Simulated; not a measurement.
# Monolayer Fe3Se4: surface electronic structure, part 2 of 4

Aim: the bands that angle-resolved photoemission would see on monolayer Fe3Se4, and the vacuum level.

DFT, LDA, plane-wave PAW, default files, scalar-relativistic.

So far. Step 2 (The crystal that the slab is cut from): This run is spin-polarised, with a net moment of 5.15 μB a cell. At the Fermi level the DOS is 6.21 states/eV a cell, and on the broadened curves Fe 3d holds 81 % of the total there.

## 3. Relaxation

System of this step: Fe3Se4. The cell holds 7 atoms: 4 Se and 3 Fe. Cell: a = 3.511 Å, b = 3.511 Å, c = 23.441 Å, α = 90.0°, β = 90.0°, γ = 120.0°. It derives from Fe3Se4. How the cell was made: sheets cut from a layered crystal; 1 sheet. Regions: L1, 1 atom (1 Se); L2, 1 atom (1 Fe); L3, 1 atom (1 Se); mid, 1 atom (1 Fe); rest, 3 atoms (2 Se and 1 Fe). Vacuum lies along c.

Levels and vacuum steps follow bond lengths, so the atoms are relaxed first. A dispersion term is on. Its parameters are those fitted for PBE, a rough choice beside LDA, which binds strongly by itself.

Contents of input.yaml:

```yaml
crystal:
  lattice:
    - [3.511447851, 0.0, 0.0]
    - [-1.755723925, 3.041003043, 0.0]
    - [0.0, 0.0, 23.4405752589]
  atoms:
    - { symbol: Se, position: [0.333333333, 0.666666667, 0.680041982] }
    - { symbol: Fe, position: [0.0, 0.0, 0.625654532], spin: 3.0 }
    - { symbol: Se, position: [0.666666667, 0.333333333, 0.56481027] }
    - { symbol: Fe, position: [0.0, 0.0, 0.5], spin: 3.0 }
    - { symbol: Se, position: [0.333333333, 0.666666667, 0.43518973] }
    - { symbol: Fe, position: [0.0, 0.0, 0.374345468], spin: 3.0 }
    - { symbol: Se, position: [0.666666667, 0.333333333, 0.319958018] }
magnetization:
  spin_polarized: true
kpoints:
  mp_grid: { grid: [12, 12, 1] }
scf:
  occupations: { method: fermi_dirac, width: 0.05 }
  n_extra_bands: 8
hamiltonian:
  xc: lda
  pseudopotentials: { kind: paw }
  dispersion: d3bj
output:
  forces: true
  write_potential: true
  volumetric_format: []
relax:
  f_tol: 0.03
  max_steps: 45
```

The run is started by

```bash
$ dft run input.yaml --threads 4 --pin off --max-ram 14336MiB --backend cpu --events-out ev --progress --plain --runs-dir out
```

Numbers of over 12 decimals in the logs are rounded to 6 here.

What it wrote:

```text
[...]
Warning: the engine holds no damping parameters fitted to this dispersion correction and functional, so the run takes those fitted to pbe (hamiltonian.dispersion, under Limitations)
[...]
Crystal: 7 atoms, lattice volume = 250.306 Å³
Basis set: ecut = 420 eV, 4861 PW (Γ)
Bands: 64, of which v1, the nominal top of the filled ones, is band 56 counted from 1 (55 counted from 0)
Symmetry: 12 space group operations
[...]
k-points: 19 of 144
[...]
Starting moments: Σ|m| = 9 μB on 3 of 7 sites
[...]
iter 1 solved again at ethr=1.45e-3 eV; its pass at ethr=3.10e-3 eV (dr2=1.62e0 eV) is discarded
SCF iter   1: F=—  HF=-34793.254021 eV  |F-HF|=—  |Δ(HF+E_count)|=         —  Δρ=1.52e-2 (↑1.44e-2 ↓1.52e-2)  dr2=1.64e0  dr2_m=1.28e-1  M=8.545 μB ∫|m|=8.625 μB  β_m=0.30  ethr=1.45e-3  ⟨swp⟩=1.0  Hψ=14059  notcnv=0
[...]
spin=Collinear: LDOS preconditioning applied to the charge; magnetization (m = ρ↑ − ρ↓) channel mixes plain (no charge-response kernel on spin).
SCF iter   2: F=—  HF=-34794.441070 eV  |F-HF|=—  |Δ(HF+E_count)|=    1.19e0  Δρ=1.43e-2 (↑1.43e-2 ↓1.16e-2)  dr2=1.16e0  dr2_m=9.18e-2  M=8.304 μB ∫|m|=8.416 μB  β_m=0.42  ethr=1.45e-3  ⟨swp⟩=2.6  Hψ=3440  notcnv=0
[...]
SCF iter  19: F=-34796.002197 eV  HF=-34796.002197 eV  |F-HF|=2.53e-9  |Δ(HF+E_count)|=  7.28e-10  Δρ=7.30e-7 (↑1.97e-7 ↓7.30e-7)  dr2=2.58e-9  dr2_m=4.33e-10  M=5.332 μB ∫|m|=5.533 μB  ethr=4.48e-11  ⟨swp⟩=5.7  Hψ=12902  notcnv=0
SCF 1 converged in 19 iterations: F = -34796.002197 eV  dr2 = 2.58e-9
[...]
relax step   1: F+E_penalty+E_count = -34796.00219689 eV  Δ(F+E_penalty+E_count) = +0.000e0 eV  max|allowed force component| = 8.687e-1 eV/Å  Δτ_max = 0.0000 Å  (19 SCF iters, dr2 threshold 2.25e-5 eV, accepted)
[...]
Starting moments: Σ|m| = 9 μB on 3 of 7 sites; this step starts from the density that it was given
[...]
SCF iter   9: F=-34796.340444 eV  HF=-34796.340469 eV  |F-HF|=2.48e-5  |Δ(HF+E_count)|=   1.82e-7  Δρ=6.13e-5 (↑6.13e-5 ↓5.08e-5)  dr2=2.39e-5  dr2_m=5.52e-7  M=4.009 μB ∫|m|=4.243 μB  ethr=9.44e-9  ⟨swp⟩=10.2  Hψ=22366  notcnv=0
SCF 2 converged in 9 iterations: F = -34796.340444 eV  dr2 = 2.39e-5
[...]
relax step   2: F+E_penalty+E_count = -34796.34044437 eV  Δ(F+E_penalty+E_count) = -3.382e-1 eV  max|allowed force component| = 4.797e-1 eV/Å  Δτ_max = 0.1964 Å  (9 SCF iters, dr2 threshold 4.72e-5 eV, accepted)
SCF iter   1: F=—  HF=-34796.165653 eV  |F-HF|=—  |Δ(HF+E_count)|=         —  Δρ=3.94e-2 (↑3.94e-2 ↓3.36e-2)  dr2=4.00e-1  dr2_m=2.87e0  M=2.606 μB ∫|m|=2.857 μB  β_m=0.30  ethr=2.69e-3  ⟨swp⟩=6.5  Hψ=8281  notcnv=0
[...]
SCF iter  13: F=-34796.730507 eV  HF=-34796.730507 eV  |F-HF|=1.05e-7  |Δ(HF+E_count)|=   4.66e-7  Δρ=4.58e-6 (↑4.58e-6 ↓4.48e-6)  dr2=1.90e-7  dr2_m=7.20e-9  M=0.269 μB ∫|m|=0.521 μB  ethr=1.28e-8  ⟨swp⟩=10.9  Hψ=20145  notcnv=0
SCF 3 converged in 13 iterations: F = -34796.730507 eV  dr2 = 1.90e-7
  Residual-converged pass: ⟨swp⟩=1.0  Hψ=2585  notcnv=0  max |occ|·‖R‖ = 7.1e-9 eV (tolerance 1.0e-8 eV)  dr2=1.90e-7  dr2_m=7.20e-9  dr2_onsite=5.77e-8  max |Δocc| = 2.6e-11
[...]
relax step   3: F+E_penalty+E_count = -34796.73050721 eV  Δ(F+E_penalty+E_count) = -3.901e-1 eV  max|allowed force component| = 7.828e-1 eV/Å  Δτ_max = 0.1956 Å  (13 SCF iters, dr2 threshold 1.44e-5 eV, accepted)
[...]
relax step   4: F+E_penalty+E_count = -34796.97239219 eV  Δ(F+E_penalty+E_count) = -2.419e-1 eV  max|allowed force component| = 7.454e-1 eV/Å  Δτ_max = 0.1948 Å  (9 SCF iters, dr2 threshold 1.00e-4 eV, accepted)
[...]
relax step   5: F+E_penalty+E_count = -34797.01099437 eV  Δ(F+E_penalty+E_count) = -3.860e-2 eV  max|allowed force component| = 3.075e-1 eV/Å  Δτ_max = 0.0446 Å  (6 SCF iters, dr2 threshold 1.00e-4 eV, accepted)
[...]
relax step   6: F+E_penalty+E_count = -34797.02432265 eV  Δ(F+E_penalty+E_count) = -1.333e-2 eV  max|allowed force component| = 8.085e-2 eV/Å  Δτ_max = 0.0188 Å  (7 SCF iters, dr2 threshold 1.61e-5 eV, accepted)
SCF iter   1: F=—  HF=-34797.021855 eV  |F-HF|=—  |Δ(HF+E_count)|=         —  Δρ=2.27e-3 (↑2.27e-3 ↓2.01e-3)  dr2=1.14e-3  dr2_m=9.87e-3  M=-0.001 μB ∫|m|=0.008 μB  β_m=0.65  ethr=5.79e-6  ⟨swp⟩=3.0  Hψ=6173  notcnv=0  defer=30
[...]
SCF iter  10: F=-34797.025377 eV  HF=-34797.025377 eV  |F-HF|=4.37e-10  |Δ(HF+E_count)|=  3.64e-11  Δρ=2.41e-7 (↑2.41e-7 ↓1.91e-7)  dr2=4.67e-10  dr2_m=1.08e-11  M=-0.000 μB ∫|m|=0.000 μB  ethr=2.84e-12  ⟨swp⟩=6.6  Hψ=14657  notcnv=0
[...]
SCF 7 converged in 10 iterations: F = -34797.025377 eV  dr2 = 4.67e-10
relax step   7: F+E_penalty+E_count = -34797.02537698 eV  Δ(F+E_penalty+E_count) = -1.054e-3 eV  max|allowed force component| = 2.573e-2 eV/Å  Δτ_max = 0.0082 Å  (10 SCF iters, accepted)
NSCF: frozen V_eff on 19 k-points
the band table was solved once a step of the walk had ended and its energy, with any forces and stress, was formed, with the checks that follow a solve (11321 applications of the Hamiltonian). They found nothing against the state; the energy, forces and stress were not computed again (output.eigenvalues in the input reference)
WARN: The output density's exchange-correlation potential varies sharply where the density is thin. Do not read a vacuum level from v_tot or v_xc, or from such a field of the output density. On a cell that repeats whose density bears no net charge and no dipole along the vacuum's axis use v_es (v_loc + v_h of the components); under efield.dipole_correction with no amplitude use v_es + v_field, which holds any externa [...]
SCF converged after 10 iterations
Magnetization: -0.0000 μB (56.0000 up, 56.0000 down)
Absolute magnetization: 0.0000 μB (∫|ρ↑−ρ↓|, with the PAW one-centre terms)
[...]
Per-site moments (μB) at R_I (Å): [(3.139777573371882e-8, 0.977538), (-5.059685046660299e-6, 0.976969), (1.5438619348672402e-8, 0.971775), (4.703511206862716e-6, 0.971775), (1.5438619466338464e-8, 0.971775), (-5.059685046701562e-6, 0.976969), (3.1397775717986504e-8, 0.977538)]
Free energy (F): -34797.025377 eV
[...]
Internal energy: -34796.987137 eV  (E = F + TS)
E sigma→0 (E₀):  -34797.006257 eV
Entropy (-TS):   -0.038240 eV (-5.463 meV/atom)
Fermi energy:    2.943322 eV
[...]
--- Forces (eV/Å), atoms counted from 1 ---
  atom   1  Se    -0.00000000     0.00000000    -0.01563621
  atom   2  Fe     0.00000000    -0.00000000     0.00520693
  atom   3  Se    -0.00000000     0.00000000     0.02573136
  atom   4  Fe     0.00000000    -0.00000000     0.00000000
  atom   5  Se     0.00000000    -0.00000000    -0.02573136
  atom   6  Fe    -0.00000000     0.00000000    -0.00520693
  atom   7  Se     0.00000000    -0.00000000     0.01563621
  max |Σ_I F_I| component: 6.94e-18 eV/Å
--- Band table (eV; the first three rows and the last of 38) ---
  k-point 0 ↑: bands = [... 52 lower, 2.4656, 2.5070, 2.5070, 2.9388, 4.0484, 4.3111, 4.3111, 5.5558, ... 4 higher]
  k-point 1 ↑: bands = [... 52 lower, 2.4420, 2.5709, 2.6433, 3.2395, 3.9960, 4.0796, 4.2727, 5.1712, ... 4 higher]
  k-point 2 ↑: bands = [... 52 lower, 2.5851, 2.6362, 2.7489, 3.4157, 3.8977, 4.0574, 4.1365, 4.5332, ... 4 higher]
  k-point 18 ↓: bands = [... 52 lower, 2.4925, 2.5360, 2.5360, 2.9314, 2.9314, 3.1770, 3.1770, 4.1243, ... 4 higher]
--- Relaxed structure (7 steps of the walk, 7 accepted, 0 SCFs on fresh bases) ---
  F+E_penalty+E_count = -34797.02537698 eV   max|allowed force component| = 2.573e-2 eV/Å
  atoms:
    - { symbol: Se, position: [0.333333, 0.666667, 0.655776] }
    - { symbol: Fe, position: [-1.2681864413725105e-17, -6.340932206862548e-18, 0.603426] }
    - { symbol: Se, position: [0.666667, 0.333333, 0.551190] }
    - { symbol: Fe, position: [0, 0, 0.5] }
    - { symbol: Se, position: [0.333333, 0.666667, 0.448810] }
    - { symbol: Fe, position: [1.2681864413725105e-17, 6.340932206862548e-18, 0.396574] }
    - { symbol: Se, position: [0.666667, 0.333333, 0.344224] }
```

Run time: 1.7 min. Hardware: 4 threads of Intel Xeon at 2.70GHz, shared host; peak memory 1 GiB.

Step by step:

```
step  energy less that of the first step (eV)  largest force component (eV/Å)
   1                                   0.0000                          0.8687
   2                                  -0.3382                          0.4797
   3                                  -0.7283                          0.7828
   4                                  -0.9702                          0.7454
   5                                  -1.0088                          0.3075
   6                                  -1.0221                          0.0808
   7                                  -1.0232                          0.0257
```

Forces are held to the 12 operations that the run works with; a distortion that breaks them can't arise in this run.

The atoms that moved most (Å):

```csv
atom,dx,dy,dz,length
Se1,0.000,0.000,-0.569,0.569
Se7,0.000,0.000,0.569,0.569
Fe6,0.000,0.000,0.521,0.521
Fe2,0.000,0.000,-0.521,0.521
Se5,0.000,0.000,0.319,0.319
Se3,0.000,0.000,-0.319,0.319
```

This step gave:

| Property | Result |
| --- | --- |
| free energy | -34797.0254 eV |
| energy at zero smearing | -34797.0063 eV |
| smearing term TS | 0.03824 eV |
| Fermi energy | 2.943 eV |
| work function, upper face | 5.574 eV |
| work function, lower face | 5.574 eV |

Moves this large partly reflect the lattice, which isn't this functional's own: the parent crystal stands at -9.3 GPa.

## 4. Bands by layer

The main run: bands along the zone's path, the projected DOS and the planar potential.

Contents of input.yaml:

```yaml
crystal:
  lattice:
    - [3.511447851, -3.0e-10, 0.0]
    - [-1.7557239252, 3.0410030432, 0.0]
    - [0.0, 0.0, 23.4405752589]
  atoms:
    - { symbol: Se, position: [0.3333333333, 0.6666666667, 0.6557759769] }
    - { symbol: Fe, position: [0.0, 0.0, 0.6034259006], spin: 3.0 }
    - { symbol: Se, position: [0.6666666667, 0.3333333333, 0.5511896277] }
    - { symbol: Fe, position: [0.0, 0.0, 0.5], spin: 3.0 }
    - { symbol: Se, position: [0.3333333333, 0.6666666667, 0.4488103723] }
    - { symbol: Fe, position: [0.0, 0.0, 0.3965740994], spin: 3.0 }
    - { symbol: Se, position: [0.6666666667, 0.3333333333, 0.3442240231] }
magnetization:
  spin_polarized: true
kpoints:
  mp_grid: { grid: [12, 12, 1] }
scf:
  occupations: { method: fermi_dirac, width: 0.05 }
  n_extra_bands: 8
hamiltonian:
  xc: lda
  pseudopotentials: { kind: paw }
output:
  forces: true
  write_potential: true
  volumetric_format: []
  dos:
    projected: true
    de: 0.05
    e_range: [-30, 12]
    method: { smearing: { sigma: 0.15, scheme: gaussian } }
  eigenstates:
    kpoints:
      - [0.33333333, 0.33333333, 0.0]
      - [0.31666667, 0.31666667, 0.0]
      - [0.3, 0.3, 0.0]
      - [0.28333333, 0.28333333, 0.0]
      - [0.26666667, 0.26666667, 0.0]
      - [0.25, 0.25, 0.0]
      # [... 40 more points ...]
      - [0.36666667, 0.26666667, 0.0]
      - [0.35, 0.3, 0.0]
    e_range: [-8.0, 4.0]
    unfold:
      supercell_matrix: [[1, 0, 0], [0, 1, 0], [0, 0, 1]]
      layers:
        axis: 3
        edges: [0.17358, 0.422692, 0.422792, 0.577207, 0.577307, 0.826419]
```

What it wrote:

```text
[...]
Crystal: 7 atoms, lattice volume = 250.306 Å³
Basis set: ecut = 420 eV, 4861 PW (Γ)
Bands: 64, of which v1, the nominal top of the filled ones, is band 56 counted from 1 (55 counted from 0)
Symmetry: 12 space group operations
[...]
k-points: 19 of 144
[...]
Starting moments: Σ|m| = 9 μB on 3 of 7 sites
[...]
SCF iter  15: F=-34794.467739 eV  HF=-34794.467739 eV  |F-HF|=7.28e-12  |Δ(HF+E_count)|=   1.48e-9  Δρ=2.27e-7 (↑2.27e-7 ↓1.58e-7)  dr2=3.67e-10  dr2_m=9.50e-12  M=-0.000 μB ∫|m|=0.000 μB  ethr=3.34e-12  ⟨swp⟩=12.7  Hψ=18692  notcnv=0
SCF 1 converged in 15 iterations: F = -34794.467739 eV  dr2 = 3.67e-10
[...]
WARN: the starting moments were not kept: the SCF closed with an absolute magnetisation of 1.0e-5 μB, where they sum to 9 μB in size (3 sites). That is at most 0.1 of that sum. Measured as dr2_m measures the in/out step, that magnetisation stands 3.5e-11 eV from none, at or under the dr2_threshold of 1.0e-7 eV: it is no larger than a step whose dr2_m would equal this threshold. The system may hold no moment; this SCF [...]
[...]
SCF converged after 15 iterations
Magnetization: -0.0000 μB (56.0000 up, 56.0000 down)
Absolute magnetization: 0.0000 μB (∫|ρ↑−ρ↓|, with the PAW one-centre terms)
[...]
Per-site moments (μB) at R_I (Å): [(6.625746764127677e-7, 0.977538), (-3.079612231114424e-6, 0.976969), (-4.336142293746361e-8, 0.971775), (-9.46959178557718e-7, 0.971775), (-4.3361423045805013e-8, 0.971775), (-3.079612230996885e-6, 0.976969), (6.625746764244031e-7, 0.977538)]
Free energy (F): -34794.467739 eV
[...]
Internal energy: -34794.429498 eV  (E = F + TS)
E sigma→0 (E₀):  -34794.448619 eV
Entropy (-TS):   -0.038240 eV (-5.463 meV/atom)
Fermi energy:    2.943312 eV
[...]
--- Forces (eV/Å), atoms counted from 1 ---
  atom   1  Se     0.00000000     0.00000000     0.13768603
  atom   2  Fe    -0.00000000    -0.00000000     0.09462142
  atom   3  Se     0.00000000     0.00000000     0.09746976
  atom   4  Fe     0.00000000     0.00000000     0.00000000
  atom   5  Se    -0.00000000    -0.00000000    -0.09746976
  atom   6  Fe     0.00000000     0.00000000    -0.09462142
  atom   7  Se    -0.00000000    -0.00000000    -0.13768603
  max |Σ_I F_I| component: 4.63e-18 eV/Å
--- Band table (eV; the first three rows and the last of 38) ---
  k-point 0 ↑: bands = [... 52 lower, 2.4656, 2.5070, 2.5070, 2.9388, 4.0483, 4.3111, 4.3111, 5.5558, ... 4 higher]
  k-point 1 ↑: bands = [... 52 lower, 2.4420, 2.5709, 2.6432, 3.2395, 3.9960, 4.0796, 4.2727, 5.1712, ... 4 higher]
  k-point 2 ↑: bands = [... 52 lower, 2.5851, 2.6362, 2.7489, 3.4157, 3.8977, 4.0574, 4.1365, 4.5331, ... 4 higher]
  k-point 18 ↓: bands = [... 52 lower, 2.4925, 2.5360, 2.5360, 2.9314, 2.9314, 3.1770, 3.1770, 4.1243, ... 4 higher]
```

Run time: 33 s. Hardware: 4 threads; peak memory 1.1 GiB.

Numbers from this step:

```yaml
free_energy: -34794.4677 eV
energy_at_zero_smearing: -34794.4486 eV
share_of_occupied_states_in_no_projected_shell: 0.0138 of the occupied states in the window
dos_at_the_fermi_level: 4.891 states/eV/cell
```

A(k,E), total, spin up over k along the path and E. Zero: Fermi level.

Ten even steps from '0' (0.1 eV⁻¹) to '9' (6.6 eV⁻¹), each cell a mean:
```
433332112345444321112233333334
001123444431113433433322221100
112233554322322344333222234311
433344455555455566532222221234
223334444421112333443211123322
865444443223233234444333333468
899887667889998877777888899998
778888765566566655678889998877
333323456666666654333334333333
112222232223332233322211122111
333333323466666544444444443333
444445665443334444566666644444
344554323432223442233444455543
665432333212221134322233344566
100112344454344444433222111001
001223322322222321234444422100
443233233234443233222333343344
233323211221011211222111112332
111121121000000012101111112111
122113321100000112320000000221
433332000111111100122211112234
221100000000000000001211111222
```
Columns: k along the path (Å⁻¹) from 0 to 2.82; rows upwards: E (eV) from -7.7 to 2.76.

A(k,E), total, spin dn over k along the path and E. Zero: Fermi level.

Ten even steps from '_' (0.1 eV⁻¹) to '@' (6.6 eV⁻¹), each cell a mean:
```
==--------::....::--==++======--::......::::--------------==
____....::--========--......--==----==------::::::::....____
....::::----++++==--::::--::::--====------::::::::--==--....
==------======++++++++++==++++++****++--::::::::::::..::--==
::::------==========::......::------====--::......::----::::
%%**++==========--::::--::----::--========------------==**%%
%%@@@@%%%%##****##%%%%@@@@@@%%%%##########%%%%%%%%@@@@@@@@%%
####%%%%%%%%##**++++****++******++++**##%%%%%%@@@@@@%%%%####
--------::--==++****************++==----------==------------
....::::::::::--::::::------::::------::::::......::::......
--------------::--==**********++====================--------
==========++****++====------========++************==========
--====++++==--::--==--::::::--====::::----========++++++==--
****++==--::------::..::::::....--==--::::::------====++****
..____....::--======++==--============----::::::......____..
____..::::----::::--::::::::::--::..::--==========::::..____
====--::----::----::--======--::----::::::--------==----====
::------::--::....::::..__....::....::::::..........::----::
........::....::..______________..::..__............::......
..::::....----::....__________....::--::______________::::..
==--------::______..............____..::::::........::::--==
::::....________________________________..::..........::::::
```
Columns: k along the path (Å⁻¹) from 0 to 2.82; rows upwards: E (eV) from -7.7 to 2.76.

A(k,E), top over k along the path and E. Zero: Fermi level.

Ten even steps from '_' (0.07 eV⁻¹) to '@' (4.57 eV⁻¹), each cell a mean:
```
----::----::....::--==++++++==--........::::::::::----::----
____....::::--======--......--==----==------------::....____
..::::::::--======--::::::::::--==--::----::::::::--==--::..
++==----------====++++======++++++++==::::......::....::==++
::::--------======--::......::------====--::........::::::::
##**++==========--::::::::::::::--========--::::::----==**##
%%%%@@%%%%##****##%%%%%%@@%%%%%%########%%%%@@@@@@@@@@@@%%%%
******######****++++****++****++++++++**####%%%%%%%%##******
::::::::::::--==++****######****++==----::::::--::::::::::::
........::::::::::....::::::::::::::::::::..................
--------------::--==================================--------
++++====++******++====--::--==--====++**##########++====++++
====++****==------==::......::--==::::--------====**##**====
##****==------==--....::::::....::====::::::--------==++**##
........::::------====------====--------::::..........__....
____....::::::....::::::::::::::....::--::::::::::....______
----::::::........................................::::------
::::::::......________________..____..................::::::
______....________________________________............______
____..____........______________........____________________
..........__________..........________......________........
____________________________________________________________
```
Columns: k along the path (Å⁻¹) from 0 to 2.82; rows upwards: E (eV) from -7.7 to 2.76.

[end of part 2 of 4]

[Logs are printed without paths, hosts, clocks, repeated set-up lines and the standing remarks that a program may print on its own settings, such as how far it seeks lower states.]

[Hosts, paths, dates, database ids (printed as entryN), source tags and the programs' standing remarks are cut or masked in the printed files.]

[Maps of the electrostatic potential energy from the program leave out the sawtooth potential of an applied field or a dipole correction, so their vacuum need not be flat; work functions include it.]
